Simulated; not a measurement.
## SnSe2 (P-3m1): mode 4 Eg against carriers, fitted and tested on a withheld row

System: SnSe2 (P-3m1), 2 Se and 1 Sn in the cell. Cell as run: a = 3.840, b = 3.840, c = 6.009 Å, angles 90.0, 90.0, 120.0°, 3 atoms. From the study “Free carriers and the phonons of SnSe2 (P-3m1)”.

Method: DFT PBE+D3(BJ), scalar-relativistic, plane waves, PAW; PAW set soft_1. Settings shared by all rows: cutoff 420 eV. At 2 and 10 × 10²⁰ cm⁻³ the coarser mesh moves the optical modes by up to 0.04 cm⁻¹, a measure of the error left by the mesh there. The response is adiabatic: the carriers follow the ions at once. Where they cannot, as for a zone-centre mode faster than their scattering, measured shifts differ, and line shapes are not given here. The background stands for dopants without their size, scattering or local bonds, and the cell is that of the neutral crystal, although carriers also change the volume at rest, which would shift the modes as well. In a polar crystal the carriers also screen the field of the longitudinal modes, often the largest effect; only modes without that field are treated here.

Electrons count positive and holes negative; without the LO-TO term; modes are tracked from the neutral crystal by their patterns, and those within 0.3 cm⁻¹ of each other stand once; the cell of the neutral crystal is kept and the atoms are relaxed where symmetry leaves them free; all runs use 26×26×12 k points and Fermi-Dirac smearing of 0.03 eV.

Results; the value marked ? is withheld:

```tsv
carriers (10²⁰ cm⁻³)	mode 4 Eg (cm⁻¹)
-15	118.03
-10	120.10
-6	121.66
-4	122.28
-2	122.87
-1	?
0	123.43
```

**Question.** Choose a law, fit it, and give the withheld mode 4 Eg (carriers = -1 10²⁰ cm⁻³).

**Law.** No simple law fixes the shift; it is smooth in the density once the band edge is well sampled, so an empirical parabola is fitted to the doped rows. In symbols, ω = c0 + c1 x + c2 x², x in 10²⁰ cm⁻³, with mode 4 Eg in cm⁻¹.

**Fit.** Least squares on 5 rows gives c0 = 123.449, c1 = 0.2679 and c2 = -0.0062742.

```tsv
carriers (10²⁰ cm⁻³)	computed	fit	computed − fit
-15	118.03	118.019	0.011
-10	120.10	120.143	-0.043
-6	121.66	121.616	0.044
-4	122.28	122.277	0.003
-2	122.87	122.888	-0.018
```

At x = -4 the slope c1 + 2 c2 x is 0.318 cm⁻¹ for each 10²⁰ cm⁻³.

**Prediction.** At carriers = -1 10²⁰ cm⁻³ the law predicts 123.175 cm⁻¹. The computed value is 123.15 cm⁻¹, 0.025 below the prediction (under 0.1 % of it). The row lies beyond the fitted rows, so this is an extrapolation. The miss is about equal to the rms residual of the fit, 0.029.

Wall times in the study that this comes from, which may hold more runs than are used here (PBE+D3(BJ), SnSe2, 3 atoms, cutoff 420 eV), all on 4 threads of Arm Neoverse V2, shared host:

| run | charge | k-mesh | runs | wall time |
| --- | --- | --- | --- | --- |
| cell relaxation | 0 | 6×6×4 to 12×12×6 | 4 | 3.9 to 13 s each |
| relaxation of atoms | 0 to +0.11508 | 26×26×12 | 7 | 55 to 74 s each |
| DFPT phonons | 0 to +0.11508 | 21×21×10 to 26×26×12 | 9 | 4.2 to 8.9 min each |

[Logs are printed without paths, hosts, clocks, repeated set-up lines and the standing remarks that a program may print on its own settings, such as how far it seeks lower states.]

[Hosts, paths, dates, database ids (printed as entryN), source tags and the programs' standing remarks are cut or masked in the printed files.]
